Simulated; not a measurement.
**CaZnC2O6 (R-3): Zn_C, q = 0**

How does the lattice of CaZnC2O6 (R-3) respond to Zn_C at charge 0, and which states lie at the filling edge? The model is a cell of 80 host atoms with 1 C taken out and 1 Zn put in.

Main program and level: unnamed code; plane-wave PAW DFT, PBEsol; relaxation and single points of a defect supercell.

**1. The structure**

The cell holds 80 atoms: 8 Ca, 9 Zn, 15 C and 48 O. Its edges and angles: a = 11.991 Å, b = 11.991 Å, c = 11.991 Å, α = 47.3°, β = 47.3°, γ = 47.3°. It derives from CaZnC2O6 (space group R-3). Nearest the centre at fractional (0.379, 0.379, 0.879): Zn13 at 0.00 Å, O57 at 1.29 Å, O35 at 1.29 Å, O6 at 1.29 Å, Zn32 at 3.03 Å, Zn52 at 3.03 Å, Zn2 at 3.03 Å, O58 at 3.07 Å.

Known beforehand: the electronic dielectric constant, (3.38, 3.38, 2.61), and the static one, (10.54, 10.54, 8.61), from a response run on this crystal (DFPT, PBEsol) at that run's own cell.

The cell's shortest repeat is 9.6 Å.

The total moment is held at 2 μB.

**2. Geometry, PBEsol**

Random displacements of about 0.05 Å break the site symmetry at the start, so that the relaxation can reach a distorted minimum if there is one. Forces are taken at one point at (¼, ¼, ¼). The moment is locked at 2 μB to get this spin state; other moments, where tried, are runs of their own.

q0_M2.relax/input.yaml reads:

```yaml
crystal:
  lattice:
    - [4.80970327, 2.77688344, 10.62710257]
    - [-4.80970327, 2.77688344, 10.62710257]
    - [0.0, -5.55376699, 10.62710255]
  atoms:
    - { symbol: Ca, position: [0.0, 0.0, 0.0] }
    - { symbol: Zn, position: [0.25, 0.25, 0.25] }
    - { symbol: C, position: [0.37886208, 0.37886208, 0.37886208] }
    - { symbol: C, position: [0.12113792, 0.12113792, 0.12113792] }
    - { symbol: O, position: [0.36525568, 0.01819241, 0.25096024] }
    - { symbol: O, position: [0.25096024, 0.36525568, 0.01819241] }
    - { symbol: O, position: [0.01819241, 0.25096024, 0.36525568] }
    - { symbol: O, position: [0.13474432, 0.48180759, 0.24903976] }
    - { symbol: O, position: [0.24903976, 0.13474432, 0.48180759] }
    - { symbol: O, position: [0.48180759, 0.24903976, 0.13474432] }
    - { symbol: Ca, position: [0.0, 0.0, 0.5] }
    - { symbol: Zn, position: [0.25, 0.25, 0.75] }
    - { symbol: Zn, position: [0.37886208, 0.37886208, 0.87886208] }
    - { symbol: C, position: [0.12113792, 0.12113792, 0.62113792] }
    - { symbol: O, position: [0.36525568, 0.01819241, 0.75096024] }
    - { symbol: O, position: [0.25096024, 0.36525568, 0.51819241] }
    - { symbol: O, position: [0.01819241, 0.25096024, 0.86525568] }
    - { symbol: O, position: [0.13474432, 0.48180759, 0.74903976] }
    - { symbol: O, position: [0.24903976, 0.13474432, 0.98180759] }
    - { symbol: O, position: [0.48180759, 0.24903976, 0.63474432] }
    - { symbol: Ca, position: [0.0, 0.5, 0.0] }
    - { symbol: Zn, position: [0.25, 0.75, 0.25] }
    - { symbol: C, position: [0.37886208, 0.87886208, 0.37886208] }
    - { symbol: C, position: [0.12113792, 0.62113792, 0.12113792] }
    - { symbol: O, position: [0.36525568, 0.51819241, 0.25096024] }
    - { symbol: O, position: [0.25096024, 0.86525568, 0.01819241] }
    - { symbol: O, position: [0.01819241, 0.75096024, 0.36525568] }
    - { symbol: O, position: [0.13474432, 0.98180759, 0.24903976] }
    - { symbol: O, position: [0.24903976, 0.63474432, 0.48180759] }
    - { symbol: O, position: [0.48180759, 0.74903976, 0.13474432] }
    - { symbol: Ca, position: [0.0, 0.5, 0.5] }
    - { symbol: Zn, position: [0.25, 0.75, 0.75] }
    - { symbol: C, position: [0.37886208, 0.87886208, 0.87886208] }
    - { symbol: C, position: [0.12113792, 0.62113792, 0.62113792] }
    - { symbol: O, position: [0.36525568, 0.51819241, 0.75096024] }
    - { symbol: O, position: [0.25096024, 0.86525568, 0.51819241] }
    - { symbol: O, position: [0.01819241, 0.75096024, 0.86525568] }
    - { symbol: O, position: [0.13474432, 0.98180759, 0.74903976] }
    - { symbol: O, position: [0.24903976, 0.63474432, 0.98180759] }
    - { symbol: O, position: [0.48180759, 0.74903976, 0.63474432] }
    - { symbol: Ca, position: [0.5, 0.0, 0.0] }
    - { symbol: Zn, position: [0.75, 0.25, 0.25] }
    - { symbol: C, position: [0.87886208, 0.37886208, 0.37886208] }
    - { symbol: C, position: [0.62113792, 0.12113792, 0.12113792] }
    - { symbol: O, position: [0.86525568, 0.01819241, 0.25096024] }
    - { symbol: O, position: [0.75096024, 0.36525568, 0.01819241] }
    - { symbol: O, position: [0.51819241, 0.25096024, 0.36525568] }
    - { symbol: O, position: [0.63474432, 0.48180759, 0.24903976] }
    - { symbol: O, position: [0.74903976, 0.13474432, 0.48180759] }
    - { symbol: O, position: [0.98180759, 0.24903976, 0.13474432] }
    - { symbol: Ca, position: [0.5, 0.0, 0.5] }
    - { symbol: Zn, position: [0.75, 0.25, 0.75] }
    - { symbol: C, position: [0.87886208, 0.37886208, 0.87886208] }
    - { symbol: C, position: [0.62113792, 0.12113792, 0.62113792] }
    - { symbol: O, position: [0.86525568, 0.01819241, 0.75096024] }
    - { symbol: O, position: [0.75096024, 0.36525568, 0.51819241] }
    - { symbol: O, position: [0.51819241, 0.25096024, 0.86525568] }
    - { symbol: O, position: [0.63474432, 0.48180759, 0.74903976] }
    - { symbol: O, position: [0.74903976, 0.13474432, 0.98180759] }
    - { symbol: O, position: [0.98180759, 0.24903976, 0.63474432] }
    - { symbol: Ca, position: [0.5, 0.5, 0.0] }
    - { symbol: Zn, position: [0.75, 0.75, 0.25] }
    - { symbol: C, position: [0.87886208, 0.87886208, 0.37886208] }
    - { symbol: C, position: [0.62113792, 0.62113792, 0.12113792] }
    - { symbol: O, position: [0.86525568, 0.51819241, 0.25096024] }
    - { symbol: O, position: [0.75096024, 0.86525568, 0.01819241] }
    - { symbol: O, position: [0.51819241, 0.75096024, 0.36525568] }
    - { symbol: O, position: [0.63474432, 0.98180759, 0.24903976] }
    - { symbol: O, position: [0.74903976, 0.63474432, 0.48180759] }
    - { symbol: O, position: [0.98180759, 0.74903976, 0.13474432] }
    - { symbol: Ca, position: [0.5, 0.5, 0.5] }
    - { symbol: Zn, position: [0.75, 0.75, 0.75] }
    - { symbol: C, position: [0.87886208, 0.87886208, 0.87886208] }
    - { symbol: C, position: [0.62113792, 0.62113792, 0.62113792] }
    - { symbol: O, position: [0.86525568, 0.51819241, 0.75096024] }
    - { symbol: O, position: [0.75096024, 0.86525568, 0.51819241] }
    - { symbol: O, position: [0.51819241, 0.75096024, 0.86525568] }
    - { symbol: O, position: [0.63474432, 0.98180759, 0.74903976] }
    - { symbol: O, position: [0.74903976, 0.63474432, 0.98180759] }
    - { symbol: O, position: [0.98180759, 0.74903976, 0.63474432] }
  host:
    repeats: [2, 2, 2]
    atoms:
      - { symbol: Ca, position: [0.0, 0.0, 0.0] }
      - { symbol: Zn, position: [0.5, 0.5, 0.5] }
      # ... 8 more atoms of the perfect host
basis:
  ecutwfc: 420
  xc_grid: 2
hamiltonian:
  xc: pbesol
kpoints:
  mp_grid: { grid: [1, 1, 1], shift: [0.25, 0.25, 0.25] }
magnetization:
  spin_polarized: true
  initial_magnetization: 2
  spin_locking: { lock_magnetization: hard }
scf:
  occupations: { method: fixed }
  max_iter: 80
output:
  forces: true
  charged_corrections:
    epsilon: [3.38, 3.38, 2.61]
    static_epsilon: [10.54, 10.54, 8.61]
    defect_position: [0.378862, 0.378862, 0.878862]
relax:
  f_tol: 0.02
  max_steps: 80
  random_displacement: { amplitude: 0.05, seed: 1941 }
checkpoint:
  write: "../q0_M2.relax.run"
  compress: false
  write_wavefunctions: true
  write_every: 100000
```

Command:

```sh
dft run input.yaml --threads 4 --pin off --max-ram 7536MiB --backend cpu --events-out ev --progress --plain --runs-dir out
```

Numbers of over 12 decimals in the logs are rounded to 6 here.

What it wrote:

```text
[... repeated set-up lines and file paths are left out, and long positions are rounded to six places ...]
Engine: dft, x86_64-unknown-linux-gnu
Pseudopotentials: kind: paw
Pseudopotential: Ca, paw, valence charge 10, recommended cutoff 420 eV (normal), Ca.paw
Pseudopotential: Zn, paw, valence charge 12, recommended cutoff 420 eV (normal), Zn.paw
Pseudopotential: C, paw, valence charge 4, recommended cutoff 420 eV (normal), C.paw
Pseudopotential: O, paw, valence charge 6, recommended cutoff 420 eV (normal), O.paw
Functional definition: PBEsol
  exchange = pbesol_x
  correlation = pbesol_c
Crystal: 80 atoms, lattice volume = 851.613 Å³
Basis set: ecut = 420 eV, 16631 PW (Γ), exchange–correlation on 162×162×162 points (8 copies of the dense FFT grid, shifted against one another)
Bands: 349, of which v1, the nominal top of the filled ones, is band 268 counted from 1 (267 counted from 0)
Symmetry: 1 space group operations
k-points: 1
Non-local potential: Ca, projectors of the file, l = 0: 3, l = 1: 2, l = 2: 2
Non-local potential: Zn, projectors of the file, l = 0: 2, l = 1: 2, l = 2: 3, l = 3: 1
Non-local potential: C, projectors of the file, l = 0: 2, l = 1: 2, l = 2: 1
Non-local potential: O, projectors of the file, l = 0: 2, l = 1: 2, l = 2: 1
PAW form: soft (Blöchl's): semilocal exchange-correlation on the pseudo side does not see the compensation charge
PAW frozen core: Ca, regenerated for the run's functional, and the local potential with it (the file was generated under x = pbe(κ = 0.804, μ = 0.219515), c = pbe(β = 0.066725))
PAW frozen core: Zn, regenerated for the run's functional, and the local potential with it (the file was generated under x = pbe(κ = 0.804, μ = 0.219515), c = pbe(β = 0.066725))
PAW frozen core: C, regenerated for the run's functional, and the local potential with it (the file was generated under x = pbe(κ = 0.804, μ = 0.219515), c = pbe(β = 0.066725))
PAW frozen core: O, regenerated for the run's functional, and the local potential with it (the file was generated under x = pbe(κ = 0.804, μ = 0.219515), c = pbe(β = 0.066725))
PAW one-centre angular grid: Ca, 110 points (default); XC on 64 Gauss nodes
PAW one-centre angular grid: Zn, 590 points (default); XC on 64 Gauss nodes
PAW one-centre angular grid: C, 110 points (default); XC on 64 Gauss nodes
PAW one-centre angular grid: O, 110 points (default); XC on 64 Gauss nodes
Initial density: superposition of atomic densities (chi_scale 0.1, normalization cell, long waves kept (reshape's long-wave potential 0.47 eV rms))
Starting moments: Σ|m| = 2 μB on 80 of 80 sites
Initial wavefunctions: pseudopotential atomic-orbital guess
Functional: x = pbesol(κ = 0.804, μ = 0.123457), c = pbesol(β = 0.046)
SCF iter   1: F=—  HF=-74547.594104 eV  |F-HF|=—  |Δ(HF+E_count)|=         —  Δρ=6.49e-2 (↑6.31e-2 ↓6.49e-2)  dr2=1.78e2  dr2_m=3.65e-1  M=2.000 μB ∫|m|=2.064 μB  β_m=0.30  ethr=3.10e-3  ⟨swp⟩=14.0  Hψ=2352  notcnv=0  defer=156
preconditioner: auto → Resta (q_TF=auto, 2.526 Å⁻¹)  ε∞=4.0  [insulator: Δε(μ)=0.009 eV  Ē_g=16.652 eV  n_scr=218 (ndim 8)  ℏωp=29.0 eV  f_vac=0.000  ε∞_Penn≈4.0]
spin=Collinear: Resta preconditioning applied to the charge; magnetization (m = ρ↑ − ρ↓) channel mixes plain (no charge-response kernel on spin).
SCF iter   2: F=—  HF=-74514.343462 eV  |F-HF|=—  |Δ(HF+E_count)|=    3.33e1  Δρ=4.37e-2 (↑3.61e-2 ↓4.37e-2)  dr2=5.05e1  dr2_m=1.59e0  M=2.000 μB ∫|m|=2.180 μB  β_m=0.40  ethr=3.10e-3  ⟨swp⟩=4.5  Hψ=1272  notcnv=0  defer=155
SCF iter   3: F=—  HF=-74501.755579 eV  |F-HF|=—  |Δ(HF+E_count)|=    1.26e1  Δρ=2.05e-2 (↑2.05e-2 ↓1.89e-2)  dr2=1.30e1  dr2_m=2.90e-1  M=2.000 μB ∫|m|=2.107 μB  β_m=0.45  ethr=3.10e-3  ⟨swp⟩=4.5  Hψ=1283  notcnv=0  defer=158
SCF iter   4: F=—  HF=-74497.747757 eV  |F-HF|=—  |Δ(HF+E_count)|=    4.01e0  Δρ=8.20e-3 (↑8.11e-3 ↓8.20e-3)  dr2=2.28e0  dr2_m=3.81e-2  M=2.000 μB ∫|m|=2.111 μB  β_m=0.50  ethr=2.42e-3  ⟨swp⟩=3.0  Hψ=1170  notcnv=0  defer=158
SCF iter   5: F=—  HF=-74497.258829 eV  |F-HF|=—  |Δ(HF+E_count)|=   4.89e-1  Δρ=4.22e-3 (↑3.38e-3 ↓4.22e-3)  dr2=4.88e-1  dr2_m=7.10e-3  M=2.000 μB ∫|m|=2.071 μB  β_m=0.58  ethr=4.26e-4  ⟨swp⟩=2.5  Hψ=1213  notcnv=0  defer=158
SCF iter   6: F=—  HF=-74497.235324 eV  |F-HF|=—  |Δ(HF+E_count)|=   2.35e-2  Δρ=1.65e-3 (↑1.51e-3 ↓1.65e-3)  dr2=8.23e-2  dr2_m=9.35e-4  M=2.000 μB ∫|m|=2.069 μB  β_m=0.69  ethr=9.10e-5  ⟨swp⟩=3.0  Hψ=1045  notcnv=0  defer=158
SCF iter   7: F=—  HF=-74497.246587 eV  |F-HF|=—  |Δ(HF+E_count)|=   1.13e-2  Δρ=5.82e-4 (↑4.60e-4 ↓5.82e-4)  dr2=9.53e-3  dr2_m=1.93e-4  M=2.000 μB ∫|m|=2.064 μB  β_m=0.69  ethr=1.54e-5  ⟨swp⟩=2.5  Hψ=1029  notcnv=0  defer=158
SCF iter   8: F=—  HF=-74497.248918 eV  |F-HF|=—  |Δ(HF+E_count)|=   2.33e-3  Δρ=3.51e-4 (↑2.49e-4 ↓3.51e-4)  dr2=3.26e-3  dr2_m=8.74e-5  M=2.000 μB ∫|m|=2.063 μB  β_m=0.68  ethr=1.78e-6  ⟨swp⟩=3.0  Hψ=1132  notcnv=0  defer=158
SCF iter   9: F=—  HF=-74497.249293 eV  |F-HF|=—  |Δ(HF+E_count)|=   3.74e-4  Δρ=1.49e-4 (↑1.13e-4 ↓1.49e-4)  dr2=6.48e-4  dr2_m=2.42e-5  M=2.000 μB ∫|m|=2.062 μB  β_m=0.81  ethr=6.08e-7  ⟨swp⟩=2.5  Hψ=1040  notcnv=0  defer=158
SCF iter  10: F=—  HF=-74497.249448 eV  |F-HF|=—  |Δ(HF+E_count)|=   1.55e-4  Δρ=9.31e-5 (↑7.39e-5 ↓9.31e-5)  dr2=2.12e-4  dr2_m=2.61e-6  M=2.000 μB ∫|m|=2.060 μB  β_m=0.70  ethr=1.21e-7  ⟨swp⟩=2.0  Hψ=1039  notcnv=0  defer=158
SCF iter  11: F=—  HF=-74497.249404 eV  |F-HF|=—  |Δ(HF+E_count)|=   4.38e-5  Δρ=2.99e-5 (↑2.99e-5 ↓2.87e-5)  dr2=2.23e-5  dr2_m=3.25e-7  M=2.000 μB ∫|m|=2.060 μB  β_m=0.65  ethr=3.95e-8  ⟨swp⟩=2.5  Hψ=1045  notcnv=0  defer=158
SCF iter  12: F=-74497.249399 eV  HF=-74497.249403 eV  |F-HF|=3.92e-6  |Δ(HF+E_count)|=   1.36e-6  Δρ=1.71e-5 (↑1.13e-5 ↓1.71e-5)  dr2=6.55e-6  dr2_m=1.48e-7  M=2.000 μB ∫|m|=2.060 μB  ethr=1.87e-9  ⟨swp⟩=5.0  Hψ=2191  notcnv=0
SCF 1 converged in 12 iterations: F = -74497.249399 eV  dr2 = 6.55e-6
  greatest PAW one-centre occupation: 0.996 electrons in one spin orbital (limit 2), on the Ca atom at site 60 (counted from 0), in its partial waves of l = 0
relax step   1: F+E_penalty+E_count = -74497.24939860 eV  Δ(F+E_penalty+E_count) = +0.000e0 eV  max|allowed force component| = 5.701e1 eV/Å  Δτ_max = 0.0000 Å  (12 SCF iters, dr2 threshold 1.00e-5 eV, accepted)
[... the SCF cycles and remarks between the steps are left out from here to the last step ...]
relax step   2: F+E_penalty+E_count = -74516.16677743 eV  Δ(F+E_penalty+E_count) = -1.892e1 eV  max|allowed force component| = 1.863e1 eV/Å  Δτ_max = 0.1935 Å  (8 SCF iters, dr2 threshold 1.00e-4 eV, accepted)
[...]
relax step   7: F+E_penalty+E_count = -74523.67793632 eV  Δ(F+E_penalty+E_count) = -5.540e-2 eV  max|allowed force component| = 2.865e-1 eV/Å  Δτ_max = 0.1524 Å  (11 SCF iters, dr2 threshold 2.26e-6 eV, accepted)
relax step   8: F+E_penalty+E_count = -74523.74601670 eV  Δ(F+E_penalty+E_count) = -6.808e-2 eV  max|allowed force component| = 4.527e-1 eV/Å  Δτ_max = 0.1922 Å  (10 SCF iters, dr2 threshold 5.81e-6 eV, accepted)
relax step   9: F+E_penalty+E_count = -74523.78061226 eV  Δ(F+E_penalty+E_count) = -3.460e-2 eV  max|allowed force component| = 5.082e-1 eV/Å  Δτ_max = 0.1103 Å  (8 SCF iters, dr2 threshold 1.00e-4 eV, accepted)
relax step  10: F+E_penalty+E_count = -74523.82405457 eV  Δ(F+E_penalty+E_count) = -4.344e-2 eV  max|allowed force component| = 4.739e-1 eV/Å  Δτ_max = 0.1176 Å  (7 SCF iters, dr2 threshold 1.00e-4 eV, accepted)
relax step  11: F+E_penalty+E_count = -74523.84036829 eV  Δ(F+E_penalty+E_count) = -1.631e-2 eV  max|allowed force component| = 3.315e-1 eV/Å  Δτ_max = 0.0420 Å  (6 SCF iters, dr2 threshold 1.00e-4 eV, accepted)
relax step  12: F+E_penalty+E_count = -74523.85514151 eV  Δ(F+E_penalty+E_count) = -1.477e-2 eV  max|allowed force component| = 6.954e-2 eV/Å  Δτ_max = 0.0439 Å  (6 SCF iters, dr2 threshold 5.38e-5 eV, accepted)
SCF iter   1: F=—  HF=-74523.859120 eV  |F-HF|=—  |Δ(HF+E_count)|=         —  Δρ=7.23e-4 (↑7.20e-4 ↓7.23e-4)  dr2=7.55e-3  dr2_m=1.23e-4  M=2.000 μB ∫|m|=2.185 μB  β_m=0.30  ethr=1.60e-5  ⟨swp⟩=5.0  Hψ=1393  notcnv=0  defer=158
SCF iter   2: F=—  HF=-74523.857352 eV  |F-HF|=—  |Δ(HF+E_count)|=   1.77e-3  Δρ=4.87e-4 (↑4.87e-4 ↓4.83e-4)  dr2=3.32e-3  dr2_m=5.62e-5  M=2.000 μB ∫|m|=2.185 μB  β_m=0.57  ethr=1.41e-6  ⟨swp⟩=2.0  Hψ=955  notcnv=0  defer=158
SCF iter   3: F=—  HF=-74523.856254 eV  |F-HF|=—  |Δ(HF+E_count)|=   1.10e-3  Δρ=1.49e-4 (↑1.08e-4 ↓1.49e-4)  dr2=3.40e-4  dr2_m=1.26e-5  M=2.000 μB ∫|m|=2.185 μB  β_m=0.52  ethr=6.20e-7  ⟨swp⟩=2.0  Hψ=1036  notcnv=0  defer=154
SCF iter   4: F=—  HF=-74523.856206 eV  |F-HF|=—  |Δ(HF+E_count)|=   4.79e-5  Δρ=5.73e-5 (↑4.62e-5 ↓5.73e-5)  dr2=5.87e-5  dr2_m=1.51e-6  M=2.000 μB ∫|m|=2.185 μB  β_m=0.57  ethr=6.35e-8  ⟨swp⟩=2.0  Hψ=932  notcnv=0  defer=149
SCF iter   5: F=—  HF=-74523.857118 eV  |F-HF|=—  |Δ(HF+E_count)|=   9.12e-4  Δρ=3.07e-5 (↑2.19e-5 ↓3.07e-5)  dr2=1.93e-5  dr2_m=5.77e-7  M=2.000 μB ∫|m|=2.185 μB  β_m=0.61  ethr=1.10e-8  ⟨swp⟩=2.0  Hψ=930  notcnv=0  defer=149
SCF iter   6: F=—  HF=-74523.857117 eV  |F-HF|=—  |Δ(HF+E_count)|=   9.84e-7  Δρ=1.14e-5 (↑8.29e-6 ↓1.14e-5)  dr2=3.18e-6  dr2_m=7.40e-8  M=2.000 μB ∫|m|=2.185 μB  β_m=0.57  ethr=3.59e-9  ⟨swp⟩=2.0  Hψ=1037  notcnv=0  defer=149
SCF iter   7: F=—  HF=-74523.857117 eV  |F-HF|=—  |Δ(HF+E_count)|=   3.44e-7  Δρ=6.31e-6 (↑5.37e-6 ↓6.31e-6)  dr2=8.84e-7  dr2_m=1.12e-8  M=2.000 μB ∫|m|=2.185 μB  β_m=0.60  ethr=5.93e-10  ⟨swp⟩=2.0  Hψ=929  notcnv=0  defer=149
SCF iter   8: F=—  HF=-74523.857117 eV  |F-HF|=—  |Δ(HF+E_count)|=   1.92e-8  Δρ=3.83e-6 (↑2.83e-6 ↓3.83e-6)  dr2=2.82e-7  dr2_m=8.78e-9  M=2.000 μB ∫|m|=2.185 μB  β_m=0.65  ethr=1.65e-10  ⟨swp⟩=2.0  Hψ=929  notcnv=0  defer=149
SCF iter   9: F=-74523.857117 eV  HF=-74523.857117 eV  |F-HF|=5.37e-8  |Δ(HF+E_count)|=   3.13e-8  Δρ=1.83e-6 (↑1.19e-6 ↓1.83e-6)  dr2=6.31e-8  dr2_m=1.65e-9  M=2.000 μB ∫|m|=2.185 μB  ethr=1.87e-11  ⟨swp⟩=4.0  Hψ=2059  notcnv=0
SCF 13 converged in 9 iterations: F = -74523.857117 eV  dr2 = 6.31e-8
relax step  13: F+E_penalty+E_count = -74523.85711677 eV  Δ(F+E_penalty+E_count) = -1.975e-3 eV  max|allowed force component| = 1.124e-2 eV/Å  Δτ_max = 0.0128 Å  (9 SCF iters, accepted)
NSCF: frozen V_eff on 1 k-points
the band table was solved once a step of the walk had ended and its energy, with any forces and stress, was formed, with the checks that follow a solve (2994 applications of the Hamiltonian). They found nothing against the state; [...]
SCF converged after 9 iterations
Stability checked in part: among states of this total moment the steps that led to this state did not find it unstable. No probe was made; neither looks for a lower state of another moment (fixed_total_moment; see scf.lower_state_search)
Magnetization: 2.0000 μB (269.0000 up, 267.0000 down)
Absolute magnetization: 2.1985 μB (∫|ρ↑−ρ↓|, with the PAW one-centre terms)
Spin contamination: 0.0067 ħ² per cell (⟨S²⟩ above its minimum at these occupations)
Per-site moments (μB) at R_I (Å): [(9.564245371820534e-5, 0.963279), (0.033942, 0.806289), (2.788030560985189e-6, 0.530467), [... 77 left out ...]
Free energy (F): -74523.857117 eV
Harris-Foulkes:  -74523.857117 eV  (|F-HF|=5.37e-8)
Internal energy: -74523.857117 eV  (E = F + TS)
E sigma→0 (E₀):  -74523.857117 eV
Fermi energy:    5.877129 (↑ 5.864015, ↓ 5.877129) eV
--- Per-component energies (eV) ---
  E_band       = -1835.884194
  E_kinetic    = 13178.128952
  E_local      = -41603.703725  (includes V_loc(G=0)·N_el)
  E_nonlocal   = 8855.228755
  E_hartree    = 15457.961539
  E_xc         = -6484.736768
  E_vxc        = -7166.561058  (∫ρ·V_xc dr)
  E_paw        = -31630.092653  (= ΣΔE_a)
  E_vpaw       = -6015.009917  (= ΣTr[D̂ρ^β])
  E_aug_tail   = 0.115326  (compensation charges beyond the density's cutoff)
  E_ewald      = -32306.895420
  E_core_change = 10.136876  (= ΣΔE_core)
  E_smearing   = -0.000000  (= −TS)
  E_closure    = -0.000000  (closes the sum)
  Σ components = -74523.857117   (vs F -74523.857117, Δ=0.00e0)
--- Forces (eV/Å), atoms counted from 1 ---
  atom   1  Ca     0.00132757    -0.00136761    -0.00046933
  atom   2  Zn    -0.00190280     0.00653583    -0.01017905
  [... 3 atoms left out ...]
  atom   6  O     -0.00046296     0.00383427     0.00069756
  [... 3 atoms left out ...]
  atom  10  O      0.00353870    -0.00229856     0.00778788
  [... 2 atoms left out ...]
  atom  13  Zn     0.00015409     0.00078772    -0.00990376
  [... 18 atoms left out ...]
  atom  32  Zn     0.00702881    -0.00112911    -0.01031982
  [... 2 atoms left out ...]
  atom  35  O      0.00466933    -0.00305498     0.00093060
  [... 3 atoms left out ...]
  atom  39  O     -0.00425134    -0.00281374     0.00790796
  [... 12 atoms left out ...]
  atom  52  Zn    -0.00333075    -0.00671555    -0.01116868
  [... 4 atoms left out ...]
  atom  57  O     -0.00303645    -0.00308863     0.00062645
  atom  58  O     -0.00184985     0.00637244     0.00804373
  [... 22 atoms left out ...]
  max |Σ_I F_I| component: 9.36e-5 eV/Å
--- Band table (eV) ---
  k-point 0 ↑: bands = ["-32.5018", "-32.2646", "-32.2637", "-32.2636", [... 341 left out ...] "15.7171", "15.8267", "15.9142", "16.0108"]
  k-point 0 ↓: bands = ["-32.5019", "-32.2645", "-32.2636", "-32.2635", [... 341 left out ...] "15.7412", "15.8400", "15.9257", "16.0252"]
--- Relaxed structure (13 steps of the walk, 13 accepted, 0 SCFs on fresh bases) ---
  F+E_penalty+E_count = -74523.85711677 eV   max|allowed force component| = 1.124e-2 eV/Å
  atoms:
    - { symbol: Ca, position: [-0.000751, -0.008637, 0.012147] }
    - { symbol: Zn, position: [0.245039, 0.232525, 0.265966] }
    [... 3 atoms left out ...]
    - { symbol: O, position: [0.255606, 0.307270, 0.055953] }
    [... 3 atoms left out ...]
    - { symbol: O, position: [0.488727, 0.254829, 0.110200] }
    [... 2 atoms left out ...]
    - { symbol: Zn, position: [0.407480, 0.407155, 0.907371] }
    [... 18 atoms left out ...]
    - { symbol: Zn, position: [0.232832, 0.765775, 0.744940] }
    [... 2 atoms left out ...]
    - { symbol: O, position: [0.307617, 0.555784, 0.755450] }
    [... 3 atoms left out ...]
    - { symbol: O, position: [0.255196, 0.609955, 0.988587] }
    [... 12 atoms left out ...]
    - { symbol: Zn, position: [0.766093, 0.244797, 0.732654] }
    [... 4 atoms left out ...]
    - { symbol: O, position: [0.556091, 0.255285, 0.807462] }
    - { symbol: O, position: [0.610322, 0.488344, 0.755071] }
    [... 22 atoms left out ...]
```

The job ended after 3.4 min (4 threads of INTEL XEON PLATINUM 8581C at 2.30GHz (Emerald Rapids), shared host; peak memory 3.6 GiB; 13 min of CPU time).

(Part 1 of 2 ends here.)

[Logs are printed without paths, hosts, clocks, repeated set-up lines and the standing remarks that a program may print on its own settings, such as how far it seeks lower states.]

[Hosts, paths, dates, database ids (printed as entryN), source tags and the programs' standing remarks are cut or masked in the printed files.]

[A defect's name tells the site on which it was built; relaxed atoms can leave that site.]

[For some hosts the program warned that the k-mesh of the response run may be too coarse for force constants and the static dielectric constant; such warnings are not shown here.]
